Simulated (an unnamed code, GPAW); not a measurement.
# Cost against accuracy in the optics of CSeO (model structure), part 2 of 2

Settings are changed, step by step, from a base run on CSeO (model structure). The structure is a model built here, which may or may not match a known phase. It was built so: All S replaced by Se in the R3m structure of CSO. The cell is first relaxed with the unnamed code.

GPAW 26.7.0; DFT, LDA, plane-wave PAW (GPAW data sets), scalar-relativistic, RPA, optical limit.

So far, electronic dielectric constant ε∞, mean over x, y and z (by symmetry where fewer were run): step 5 (dielectric function, RPA) 3.10.

**7. ALDA kernel (continued)**

Level of this step: DFT, LDA, plane-wave PAW (GPAW data sets), scalar-relativistic, linear-response TDDFT with the ALDA kernel, optical limit (GPAW).

The Im ε has structure finer than the step of the table below, so its rows give means over 1 eV, whole bins alone (the curve runs from 0 to 29.7 eV). Peaks (eV: height): base run 4.1: 1.91, 6.3: 1.10, 8.8: 2.27, 9.5: 2.61, 11.1: 2.50, 12.7: 2.74, 13.5: 2.12; ALDA kernel 4.1: 2.13, 6.2: 1.23, 8.6: 2.81, 9.4: 2.85, 10.7: 2.72, 12.5: 2.72, 13.4: 2.33.

The runs together. Im ε against photon energy; means over each step:

| photon energy (eV) | base run | ALDA kernel |
| --- | --- | --- |
| 1 | 0.00675 | 0.00754 |
| 2 | 0.0183 | 0.0205 |
| 3 | 0.0653 | 0.0754 |
| 4 | 1.25 | 1.37 |
| 5 | 1.21 | 1.30 |
| 6 | 0.866 | 1.02 |
| 7 | 0.779 | 0.870 |
| 8 | 0.773 | 1.11 |
| 9 | 2.11 | 2.40 |
| 10 | 1.80 | 2.10 |
| 11 | 2.23 | 2.40 |
| 12 | 1.65 | 2.07 |
| 13 | 2.02 | 1.94 |
| 14 | 1.71 | 1.69 |
| 15 | 1.30 | 1.25 |
| 16 | 1.04 | 1.01 |
| 17 | 0.752 | 0.733 |
| 18 | 0.646 | 0.660 |
| 19 | 0.654 | 0.673 |
| 20 | 0.529 | 0.515 |
| 21 | 0.421 | 0.425 |
| 22 | 0.379 | 0.404 |
| 23 | 0.461 | 0.504 |
| 24 | 0.499 | 0.517 |
| 25 | 0.389 | 0.391 |
| 26 | 0.346 | 0.348 |
| 27 | 0.346 | 0.362 |
| 28 | 0.391 | 0.392 |
| 29 | 0.400 | 0.370 |

ε∞ along x goes from 2.59 to 2.73 and the main peak, at 12.7 eV before, now lies at 9.41 eV (another peak of like height takes the lead).

**8. Fewer bands**

Transitions reach only as high as the empty bands summed, and the bands left out also lower the static response.

This step: DFT, LDA, plane-wave PAW (GPAW data sets), scalar-relativistic, RPA, optical limit (GPAW 26.7.0).

File df.py:

```python
from gpaw.response.df import DielectricFunction

df = DielectricFunction('full.gpw', frequencies={'type': 'nonlinear', 'domega0': 0.03, 'omega2': 8},
                        ecut=50,
                        eta=0.1,
                        nbands=18,
                        txt='df.txt')
for direction in ['x']:
    df.get_dielectric_function(xc='RPA', direction=direction, filename=f'df_{direction}.csv')
```

Command:

```sh
> OMP_NUM_THREADS=1 python df.py
```

Numbers of over 12 decimals in the logs are rounded to 6 here.

Output:

```text
Using integrator: PointIntegrator
NonLinearFrequencyDescriptor(from 0.000 to 39.955 eV, 435 points)
Nonperiodic BCs:  [False False False]
Using integrator: PointIntegrator
NonLinearFrequencyDescriptor(from 0.000 to 39.955 eV, 435 points)
Nonperiodic BCs:  [False False False]

Calculating chi0 body with:
    Ground state adapter containing:
    Number of spins: 1
    Number of kpoints: 729
    Number of irreducible kpoints: 85
    Number of completely occupied states: 8
    Number of partially occupied states: 8

    Linear response parametrization:
    q_c: [0.0, 0.0, 0.0]
[...]
Calculating chi0 optical extensions with:
    Ground state adapter containing:
    Number of spins: 1
    Number of kpoints: 729
    Number of irreducible kpoints: 85
    Number of completely occupied states: 8
    Number of partially occupied states: 8

    Linear response parametrization:
    Number of frequency points: 435
    Planewave cutoff: 50.0
    Number of bands: 18
    Number of planewaves: 51
    Broadening (eta): 0.1
Integrating chi0 head and wings.

Symmetries of q_c:
    Direct symmetries (Uq -> q): 6
    Indirect symmetries (TUq -> q): 6
In total 12 allowed symmetries.

85 groups of equivalent kpoints. 88.340192% reduction.

Integral kind: spectral function wings
```

This step gave:

```
electronic dielectric constant ε∞ along x : 2.531
main peak of Im epsilon, first axis       : 9.457 eV
```

The runs together. Table of Im ε by photon energy; read off at these points:

| photon energy (eV) | base run | fewer bands |
| --- | --- | --- |
| 0.0 | 0 | 0 |
| 1.0 | 0.00660 | 0.00658 |
| 2.0 | 0.0175 | 0.0174 |
| 3.0 | 0.0540 | 0.0538 |
| 4.0 | 1.71 | 1.70 |
| 5.0 | 1.12 | 1.12 |
| 6.0 | 0.819 | 0.817 |
| 7.0 | 0.832 | 0.832 |
| 8.0 | 0.721 | 0.702 |
| 8.8 | 2.21 | 2.08 |
| 9.0 | 1.86 | 1.80 |
| 9.5 | 2.53 | 2.44 |
| 10.0 | 1.64 | 1.56 |
| 11.0 | 2.43 | 2.27 |
| 12.0 | 1.55 | - |
| 12.7 | 2.66 | - |
| 13.0 | 1.83 | - |
| 13.5 | 2.12 | - |
| 14.0 | 1.62 | - |
| 15.0 | 1.21 | - |
| 16.0 | 0.989 | - |
| 17.0 | 0.701 | - |
| 18.0 | 0.610 | - |
| 19.0 | 0.663 | - |
| 20.0 | 0.508 | - |
| 21.0 | 0.446 | - |
| 22.0 | 0.373 | - |
| 23.0 | 0.468 | - |
| 24.0 | 0.501 | - |
| 25.0 | 0.393 | - |
| 26.0 | 0.342 | - |
| 27.0 | 0.345 | - |
| 28.0 | 0.396 | - |
| 29.0 | 0.401 | - |

ε∞ along x goes from 2.59 to 2.53.

**9. Runs side by side**

The series side by side:

| no. | run | electronic dielectric constant ε∞ along x |
| --- | --- | --- |
| 1 | dielectric function, RPA | 2.590 |
| 2 | long-range kernel, α = 0.35 with scissors of 0.5 eV | 2.578 |
| 3 | ALDA kernel | 2.732 |
| 4 | fewer bands | 2.531 |

**10. Outcome**

```
electronic dielectric constant ε∞, mean over x, y and z (by symmetry where fewer were run) (RPA) : 3.10
main peak of Im epsilon, first axis                                                              : 12.7 eV
```

What this shows: ε∞ moves most in “ALDA kernel, E ∥ x” (+6 %) and “fewer bands, E ∥ x” (-2 %). It changes by under 1 % in “long-range kernel, α = 0.35 with scissors of 0.5 eV, E ∥ x”. On the mesh the gap is 3.55 eV and the least direct gap 3.81 eV, so on this mesh the band edges lie at different points. Across the runs of step 9 the electronic dielectric constant ε∞ along x runs from 2.53 (fewer bands) to 2.73 (ALDA kernel). In the base spectrum excitons and phonon-assisted transitions are missing; LDA gaps are as a rule too small, which pulls the onset down and ε∞ up. Long-range and bootstrap kernels model the attraction of electron and hole only roughly. The sum runs over mesh points, so small or evenly spaced maxima can still be ripples of the mesh. The curves end at 30 eV, about where the summed bands run out. In this version of GPAW the matrix elements of the optical limit are incomplete, which can lower ε − 1 by up to a tenth where first-row anions or d states rule, and shift it by more in d metals. Besides steps told in other documents, this task had 1 run with a known fault of program or setting; those not told in a step above aren't shown.

[Machine, clock and banner lines and Python warnings are left out of the logs.]

[Logs are printed without paths, hosts, clocks, repeated set-up lines and the standing remarks that a program may print on its own settings, such as how far it seeks lower states.]

[Hosts, paths, dates, database ids (printed as entryN), source tags and the programs' standing remarks are cut or masked in the printed files.]
